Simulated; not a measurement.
## Sc_Al (0) in a 72-atom cell of AlN (P6_3mc)

How does the lattice of AlN (P6_3mc) respond to Sc_Al at charge 0, and which states lie at the filling edge? The model is a cell of 72 host atoms with 1 Al taken out and 1 Sc put in.

Program: an electronic-structure code. Level of theory: plane-wave PAW DFT, r2SCAN; relaxation and single points of a defect supercell. Results are calculated unless marked as measured.

**1. The starting structure**

The cell holds 72 atoms: 35 Al, 36 N and 1 Sc. Its edges and angles: a = 9.320 Å, b = 9.320 Å, c = 9.956 Å, α = 90.0°, β = 90.0°, γ = 120.0°. It derives from AlN (space group P6_3mc). Nearest the centre at fractional (0.444, 0.556, 0.500): Sc34 at 0.00 Å, N11 at 1.89 Å, N43 at 1.89 Å, N35 at 1.89 Å, N40 at 1.90 Å, Al9 at 3.07 Å, Al13 at 3.07 Å, Al41 at 3.07 Å.

As a file:

```xyz
72
Lattice="9.3196 0.0000 0.0000 -4.6598 8.0710 0.0000 0.0000 0.0000 9.9565" Properties=species:S:1:pos:R:3 pbc="T T T"
Al    1.5533    0.8968    2.4852
Al    0.0000    1.7936    4.9743
N     1.5533    0.8968    4.3848
N     0.0000    1.7936    1.8957
Al    1.5533    0.8968    7.4634
Al    0.0000    1.7936    9.9525
N     1.5533    0.8968    9.3631
N     0.0000    1.7936    6.8739
Al    0.0000    3.5871    2.4852
Al   -1.5533    4.4839    4.9743
N     0.0000    3.5871    4.3848
N    -1.5533    4.4839    1.8957
Al    0.0000    3.5871    7.4634
Al   -1.5533    4.4839    9.9525
N     0.0000    3.5871    9.3631
N    -1.5533    4.4839    6.8739
Al   -1.5533    6.2774    2.4852
Al   -3.1065    7.1742    4.9743
N    -1.5533    6.2774    4.3848
N    -3.1065    7.1742    1.8957
Al   -1.5533    6.2774    7.4634
Al   -3.1065    7.1742    9.9525
N    -1.5533    6.2774    9.3631
N    -3.1065    7.1742    6.8739
Al    4.6598    0.8968    2.4852
Al    3.1065    1.7936    4.9743
N     4.6598    0.8968    4.3848
N     3.1065    1.7936    1.8957
Al    4.6598    0.8968    7.4634
Al    3.1065    1.7936    9.9525
N     4.6598    0.8968    9.3631
N     3.1065    1.7936    6.8739
Al    3.1065    3.5871    2.4852
Sc    1.5533    4.4839    4.9743
N     3.1065    3.5871    4.3848
N     1.5533    4.4839    1.8957
Al    3.1065    3.5871    7.4634
Al    1.5533    4.4839    9.9525
N     3.1065    3.5871    9.3631
N     1.5533    4.4839    6.8739
Al    1.5533    6.2774    2.4852
Al    0.0000    7.1742    4.9743
N     1.5533    6.2774    4.3848
N     0.0000    7.1742    1.8957
Al    1.5533    6.2774    7.4634
Al    0.0000    7.1742    9.9525
N     1.5533    6.2774    9.3631
N     0.0000    7.1742    6.8739
Al    7.7663    0.8968    2.4852
Al    6.2130    1.7936    4.9743
N     7.7663    0.8968    4.3848
N     6.2130    1.7936    1.8957
Al    7.7663    0.8968    7.4634
Al    6.2130    1.7936    9.9525
N     7.7663    0.8968    9.3631
N     6.2130    1.7936    6.8739
Al    6.2130    3.5871    2.4852
Al    4.6598    4.4839    4.9743
N     6.2130    3.5871    4.3848
N     4.6598    4.4839    1.8957
Al    6.2130    3.5871    7.4634
Al    4.6598    4.4839    9.9525
N     6.2130    3.5871    9.3631
N     4.6598    4.4839    6.8739
Al    4.6598    6.2774    2.4852
Al    3.1065    7.1742    4.9743
N     4.6598    6.2774    4.3848
N     3.1065    7.1742    1.8957
Al    4.6598    6.2774    7.4634
Al    3.1065    7.1742    9.9525
N     4.6598    6.2774    9.3631
N     3.1065    7.1742    6.8739
```

Screening for the image-charge correction: ε∞ = (4.49, 4.49, 4.72), ε0 = (8.15, 8.15, 9.65), computed on the host (DFPT, PBEsol, on the r2SCAN cell), and a cell off the functional's own equilibrium shifts the ionic part.

The cell's shortest repeat is 9.3 Å.

**2. Relaxing the atoms, r2SCAN**

Each atom starts 0.05 Å or so off its site in a random direction: a symmetric start keeps its symmetry, and would miss off-centre moves and Jahn–Teller distortions. Forces are taken at one point at (¼, ¼, ¼).

q0.relax/input.yaml reads:

```yaml
crystal:
  lattice:
    - [3.10652185, 3.0e-08, 0.0]
    - [-1.55326095, 2.69032682, 0.0]
    - [0.0, 0.0, 4.97823886]
  atoms:
    - { symbol: Al, position: [0.66666667, 0.33333333, 0.49920333] }
    - { symbol: Al, position: [0.33333333, 0.66666667, 0.99920333] }
    - { symbol: "N", position: [0.66666667, 0.33333333, 0.88079667] }
    - { symbol: "N", position: [0.33333333, 0.66666667, 0.38079667] }
  supercell: [3, 3, 2]
  defects: [{ substitution: { at: 33, symbol: Sc } }]
basis:
  ecutwfc: 500
  xc_grid: 2
hamiltonian:
  xc: r2scan
  pseudopotentials: { kind: paw, paw: { folder: soft_1 } }
kpoints:
  mp_grid: { grid: [1, 1, 1], shift: [0.25, 0.25, 0.25] }
scf:
  occupations: { method: fixed }
  max_iter: 60
output:
  forces: true
  charged_corrections: { epsilon: [4.49, 4.49, 4.72], static_epsilon: [8.15, 8.15, 9.65] }
relax:
  f_tol: 0.02
  max_steps: 80
  random_displacement: { amplitude: 0.05, seed: 216 }
checkpoint:
  write: "../q0.relax.run"
  compress: false
  write_wavefunctions: true
  write_every: 100000
```

Command:

```
$ dft run input.yaml --threads 4 --pin off --max-ram 7536MiB --backend cpu --events-out ev --progress --plain --runs-dir out
```

Numbers of over 12 decimals in the logs are rounded to 6 here.

Log:

```text
[... repeated set-up lines and file paths are left out, and long positions are rounded to six places ...]
Engine: dft, x86_64-unknown-linux-gnu
Pseudopotentials: kind: paw
Pseudopotential: Al, paw, valence charge 3, recommended cutoff 500 eV (meta_gga), soft_1/Al.paw
Pseudopotential: N, paw, valence charge 5, recommended cutoff 500 eV (meta_gga), soft_1/N.paw
Pseudopotential: Sc, paw, valence charge 11, recommended cutoff 500 eV (meta_gga), soft_1/Sc.paw
Functional definition: r2SCAN
  parameter k0 = 0.174
  parameter k1 = 0.065
  parameter a1 = 4.9479
  exchange = r2scan_x(k0 = k0, k1 = k1, a1 = a1)
  correlation = r2scan_c
Crystal: 72 atoms, lattice volume = 748.907 Å³
Basis set: ecut = 500 eV, 18913 PW (Γ), exchange–correlation on 144×144×150 points (8 copies of the dense FFT grid, shifted against one another)
Bands: 220, of which v1, the nominal top of the filled ones, is band 148 counted from 1 (147 counted from 0)
Symmetry: 1 space group operations
k-points: 1
Non-local potential: Al, projectors of the file, l = 0: 2, l = 1: 2, l = 2: 1
Non-local potential: N, projectors of the file, l = 0: 2, l = 1: 2, l = 2: 1
Non-local potential: Sc, projectors of the file, l = 0: 3, l = 1: 2, l = 2: 3, l = 3: 1
PAW form: soft (Blöchl's): semilocal exchange-correlation on the pseudo side does not see the compensation charge
PAW frozen core: Al, regenerated for the run's functional (the file was generated under x = pbe(κ = 0.804, μ = 0.219515), c = pbe(β = 0.066725))
PAW frozen core: N, regenerated for the run's functional (the file was generated under x = pbe(κ = 0.804, μ = 0.219515), c = pbe(β = 0.066725))
PAW frozen core: Sc, regenerated for the run's functional (the file was generated under x = pbe(κ = 0.804, μ = 0.219515), c = pbe(β = 0.066725))
PAW one-centre angular grid: Al, 302 points (default); XC on 160 Gauss nodes
PAW one-centre angular grid: N, 302 points (default); XC on 160 Gauss nodes
PAW one-centre angular grid: Sc, 590 points (default); XC on 224 Gauss nodes
Initial density: superposition of atomic densities (chi_scale 0.1, normalization cell, long waves kept (reshape's long-wave potential 0.23 eV rms))
Initial wavefunctions: pseudopotential atomic-orbital guess
Functional: x = r2scan, c = r2scan; τ floored in thin density (d = 2e-4 eV/Å³)
SCF iter   1: F=—  HF=-35062.977134 eV  |F-HF|=—  |Δ(HF+E_count)|=         —  Δρ=1.35e-1  dr2=1.75e2  dr2_τ=1.95e1  ethr=3.10e-3  ⟨swp⟩=4.0  Hψ=749  notcnv=0  defer=70
preconditioner: auto → Resta (q_TF=auto, 2.337 Å⁻¹)  ε∞=3.4  [insulator: Δε(μ)=4.287 eV  Ē_g=14.860 eV  n_scr=162 (ndim 8)  ℏωp=23.0 eV  f_vac=0.000  ε∞_Penn≈3.4]
SCF iter   2: F=—  HF=-35019.226691 eV  |F-HF|=—  |Δ(HF+E_count)|=    4.38e1  Δρ=4.72e-2  dr2=1.36e1  dr2_τ=3.48e0  ethr=3.10e-3  ⟨swp⟩=4.0  Hψ=392  notcnv=0  defer=65
SCF iter   3: F=—  HF=-35022.628506 eV  |F-HF|=—  |Δ(HF+E_count)|=    3.40e0  Δρ=2.36e-2  dr2=2.75e0  dr2_τ=1.62e-1  ethr=3.10e-3  ⟨swp⟩=3.0  Hψ=449  notcnv=0  defer=67
SCF iter   4: F=—  HF=-35022.969646 eV  |F-HF|=—  |Δ(HF+E_count)|=   3.41e-1  Δρ=3.78e-3  dr2=9.60e-2  dr2_τ=1.98e-2  ethr=9.30e-4  ⟨swp⟩=3.0  Hψ=307  notcnv=0  defer=68
SCF iter   5: F=—  HF=-35022.959973 eV  |F-HF|=—  |Δ(HF+E_count)|=   9.67e-3  Δρ=9.06e-4  dr2=4.42e-3  dr2_τ=5.76e-4  ethr=3.24e-5  ⟨swp⟩=4.0  Hψ=309  notcnv=0  defer=70
SCF iter   6: F=—  HF=-35022.960795 eV  |F-HF|=—  |Δ(HF+E_count)|=   8.22e-4  Δρ=4.08e-4  dr2=1.24e-3  dr2_τ=1.84e-4  ethr=1.49e-6  ⟨swp⟩=2.0  Hψ=337  notcnv=0  defer=70
SCF iter   7: F=—  HF=-35022.960606 eV  |F-HF|=—  |Δ(HF+E_count)|=   1.89e-4  Δρ=9.04e-5  dr2=6.34e-5  dr2_τ=4.80e-6  ethr=4.20e-7  ⟨swp⟩=2.0  Hψ=303  notcnv=0  defer=70
SCF iter   8: F=-35022.960616 eV  HF=-35022.960616 eV  |F-HF|=2.73e-7  |Δ(HF+E_count)|=   9.83e-6  Δρ=1.91e-5  dr2=2.02e-6  dr2_τ=2.73e-7  ethr=3.38e-9  ⟨swp⟩=4.0  Hψ=566  notcnv=0
SCF 1 converged in 8 iterations: F = -35022.960616 eV  dr2 = 2.02e-6
  greatest PAW one-centre occupation: 0.998 electrons in one spin orbital (limit 2), on the Sc atom at site 33 (counted from 0), in its partial waves of l = 0
relax step   1: F+E_penalty+E_count = -35022.96061571 eV  Δ(F+E_penalty+E_count) = +0.000e0 eV  max|allowed force component| = 4.853e0 eV/Å  Δτ_max = 0.0000 Å  (8 SCF iters, dr2 threshold 1.00e-5 eV, accepted)
[... the SCF cycles and remarks between the steps are left out from here to the last step ...]
relax step   2: F+E_penalty+E_count = -35025.59516859 eV  Δ(F+E_penalty+E_count) = -2.635e0 eV  max|allowed force component| = 1.566e0 eV/Å  Δτ_max = 0.1346 Å  (6 SCF iters, dr2 threshold 1.00e-4 eV, accepted)
relax step   3: F+E_penalty+E_count = -35026.35958254 eV  Δ(F+E_penalty+E_count) = -7.644e-1 eV  max|allowed force component| = 2.694e-1 eV/Å  Δτ_max = 0.0721 Å  (6 SCF iters, dr2 threshold 1.00e-4 eV, accepted)
relax step   4: F+E_penalty+E_count = -35026.36620260 eV  Δ(F+E_penalty+E_count) = -6.620e-3 eV  max|allowed force component| = 2.001e-1 eV/Å  Δτ_max = 0.0158 Å  (5 SCF iters, dr2 threshold 4.53e-6 eV, accepted)
relax step   5: F+E_penalty+E_count = -35026.36961179 eV  Δ(F+E_penalty+E_count) = -3.409e-3 eV  max|allowed force component| = 1.878e-2 eV/Å  Δτ_max = 0.0086 Å  (4 SCF iters, dr2 threshold 2.50e-6 eV, accepted)
iter 1 solved again at ethr=7.72e-10 eV; its pass at ethr=3.10e-3 eV (dr2=2.29e-6 eV) is discarded
SCF iter   1: F=—  HF=-35026.369612 eV  |F-HF|=—  |Δ(HF+E_count)|=         —  Δρ=1.87e-5  dr2=2.29e-6  dr2_τ=2.25e-7  ethr=7.72e-10  ⟨swp⟩=1.0  Hψ=507  notcnv=0  defer=67
SCF iter   2: F=—  HF=-35026.369612 eV  |F-HF|=—  |Δ(HF+E_count)|=   1.51e-7  Δρ=1.05e-5  dr2=7.23e-7  dr2_τ=3.84e-8  ethr=7.72e-10  ⟨swp⟩=2.0  Hψ=262  notcnv=0  defer=67
SCF iter   3: F=—  HF=-35026.369612 eV  |F-HF|=—  |Δ(HF+E_count)|=   1.96e-7  Δρ=4.43e-6  dr2=1.50e-7  dr2_τ=2.43e-8  ethr=2.44e-10  ⟨swp⟩=2.0  Hψ=268  notcnv=0  defer=67
SCF iter   4: F=-35026.369612 eV  HF=-35026.369612 eV  |F-HF|=5.31e-10  |Δ(HF+E_count)|=   4.20e-9  Δρ=6.27e-7  dr2=2.19e-9  dr2_τ=2.17e-10  ethr=3.38e-11  ⟨swp⟩=3.0  Hψ=520  notcnv=0
SCF 6 converged in 4 iterations: F = -35026.369612 eV  dr2 = 2.19e-9
relax step   6: F+E_penalty+E_count = -35026.36961241 eV  Δ(F+E_penalty+E_count) = -6.248e-7 eV  max|allowed force component| = 1.990e-2 eV/Å  Δτ_max = 0.0000 Å  (4 SCF iters, accepted)
NSCF: frozen V_eff on 1 k-points
the band table was solved once a step of the walk had ended and its energy, with any forces and stress, was formed, with the checks that follow a solve (1216 applications of the Hamiltonian). They found nothing against the state; [...]
iter 1 solved again at ethr=1.00e-12 eV; its pass at ethr=3.10e-3 eV (dr2=2.24e-9 eV) is discarded
SCF iter   1: F=—  HF=-35026.369612 eV  |F-HF|=—  |Δ(HF+E_count)|=         —  Δρ=6.27e-7  dr2=2.19e-9  dr2_τ=2.17e-10  ethr=1.00e-12  ⟨swp⟩=2.0  Hψ=730  notcnv=0
SCF iter   2: F=-35026.369612 eV  HF=-35026.369612 eV  |F-HF|=4.07e-10  |Δ(HF+E_count)|=  5.82e-10  Δρ=3.39e-7  dr2=6.37e-10  dr2_τ=3.98e-11  ethr=1.00e-12  ⟨swp⟩=2.0  Hψ=372  notcnv=0
SCF 7 converged in 2 iterations: F = -35026.369612 eV  dr2 = 6.37e-10
NSCF: frozen V_eff on 1 k-points
the band table was solved once a step of the walk had ended and its energy, with any forces and stress, was formed, with the checks that follow a solve (774 applications of the Hamiltonian). They found nothing against the state; [...]
SCF converged after 2 iterations
Free energy (F): -35026.369612 eV
Harris-Foulkes:  -35026.369612 eV  (|F-HF|=4.07e-10)
Internal energy: -35026.369612 eV  (E = F + TS)
E sigma→0 (E₀):  -35026.369612 eV
Fermi energy:    6.830204 eV
--- Per-component energies (eV) ---
  E_band       = 263.710182
  E_kinetic    = 5874.909368
  E_local      = -8673.436169  (includes V_loc(G=0)·N_el)
  E_nonlocal   = 1702.544471
  E_hartree    = 3261.388083
  E_xc         = -3517.975030
  E_vxc        = -4333.753206  (∫ρ·V_xc dr)
  E_paw        = -22304.085402  (= ΣΔE_a)
  E_vpaw       = -1062.206075  (= ΣTr[D̂ρ^β])
  E_aug_tail   = 0.000420  (compensation charges beyond the density's cutoff)
  E_vtau       = 232.875221  (kinetic-family band-sum trace: ∫τ·v_τ [+ j·A + Jᵃ·Aᵃ] dr)
  E_ewald      = -11366.308746
  E_core_change = -3.406608  (= ΣΔE_core)
  E_smearing   = -0.000000  (= −TS)
  E_closure    = 0.000000  (closes the sum)
  Σ components = -35026.369612   (vs F -35026.369612, Δ=0.00e0)
--- Forces (eV/Å), atoms counted from 1 ---
  atom   1  Al     0.00223907    -0.00322363     0.00357429
  atom   2  Al    -0.00028988     0.00578506     0.00390696
  [... 6 atoms left out ...]
  atom   9  Al    -0.00436080    -0.00321171    -0.01008520
  [... 1 atom left out ...]
  atom  11  N      0.00855702    -0.00137990     0.00436710
  [... 1 atom left out ...]
  atom  13  Al     0.00784826     0.00198716    -0.00261578
  [... 20 atoms left out ...]
  atom  34  Sc    -0.00468930     0.00561807    -0.02035057
  atom  35  N     -0.00518842     0.00163513     0.00742661
  [... 1 atom left out ...]
  atom  37  Al    -0.00558829     0.00012543    -0.00643600
  [... 2 atoms left out ...]
  atom  40  N     -0.00085761    -0.00050373     0.00140441
  atom  41  Al    -0.00198596     0.00317199    -0.00394005
  [... 1 atom left out ...]
  atom  43  N      0.00261620    -0.00298286     0.00481106
  [... 1 atom left out ...]
  atom  45  Al     0.00035047    -0.00346106    -0.00206824
  [... 27 atoms left out ...]
  max |Σ_I F_I| component: 3.36e-2 eV/Å
--- Band table (eV) ---
  k-point 0: bands = ["-41.5102", "-19.3724", "-19.3698", "-19.3495", [... 212 left out ...] "17.8682", "17.9069", "17.9205", "17.9875"]
--- Relaxed structure (6 steps of the walk, 6 accepted, 0 SCFs on fresh bases) ---
  F+E_penalty+E_count = -35026.36961241 eV   max|allowed force component| = 1.990e-2 eV/Å
  atoms:
    - { symbol: Al, position: [0.222095, 0.111494, 0.249921] }
    - { symbol: Al, position: [0.107610, 0.220391, 0.499834] }
    [... 6 atoms left out ...]
    - { symbol: Al, position: [0.217847, 0.442848, 0.247245] }
    [... 1 atom left out ...]
    - { symbol: N, position: [0.203942, 0.436227, 0.435220] }
    [... 1 atom left out ...]
    - { symbol: Al, position: [0.220680, 0.444218, 0.753548] }
    [... 20 atoms left out ...]
    - { symbol: Sc, position: [0.444590, 0.555611, 0.495342] }
    - { symbol: N, position: [0.564395, 0.435910, 0.435148] }
    [... 1 atom left out ...]
    - { symbol: Al, position: [0.556232, 0.444149, 0.753684] }
    [... 2 atoms left out ...]
    - { symbol: N, position: [0.444574, 0.555801, 0.702887] }
    - { symbol: Al, position: [0.557470, 0.782436, 0.247228] }
    [... 1 atom left out ...]
    - { symbol: N, position: [0.564062, 0.796277, 0.435245] }
    [... 1 atom left out ...]
    - { symbol: Al, position: [0.556116, 0.779640, 0.753543] }
    [... 27 atoms left out ...]
```

It took 93 s on 4 threads of Intel Xeon Platinum 8259CL at 2.50GHz (Skylake/Cascade Lake), shared host; peak memory 1.7 GiB; 5.7 min of CPU time.

The steps of the relaxation:

```tsv
step	energy less that of the first step (eV)	largest force component (eV/Å)
1	0.0000	4.8534
2	-2.6346	1.5662
3	-3.3990	0.2694
4	-3.4056	0.2001
5	-3.4090	0.0188
6	-3.4090	0.0199
```

The atoms that moved most (Å, from the sites as typed, ahead of the random displacement, the mean shift of all atoms taken out):

```tsv
atom	dx	dy	dz	length
N11	-0.129	-0.070	-0.054	0.156
N43	-0.004	0.146	-0.054	0.155
N35	0.125	-0.072	-0.055	0.155
N40	0.003	-0.002	0.122	0.122
Al33	0.031	-0.018	-0.028	0.046
Sc34	0.004	-0.003	-0.045	0.045
Al9	-0.030	-0.016	-0.026	0.043
Al41	-0.001	0.034	-0.026	0.043
```

The largest force component ends at 0.0199 eV/Å, within the tolerance of 0.02 eV/Å. The energy fell by 3.41 eV, counted from the randomly displaced start.

Neighbours of Sc34 at the end:

```tsv
atom	distance (Å)
N35	2.024
N11	2.032
N43	2.033
N40	2.066
N36	2.994
Al33	3.073
Al9	3.074
Al41	3.075
Al26	3.130
Al58	3.131
Al2	3.133
Al66	3.133
```

(Continued in part 2 of 2.)

[Logs are printed without paths, hosts, clocks, repeated set-up lines and the standing remarks that a program may print on its own settings, such as how far it seeks lower states.]

[Hosts, paths, dates, database ids (printed as entryN), source tags and the programs' standing remarks are cut or masked in the printed files.]

[A defect's name tells the site on which it was built; relaxed atoms can leave that site.]

[For some hosts the program warned that the k-mesh of the response run may be too coarse for force constants and the static dielectric constant; such warnings are not shown here.]
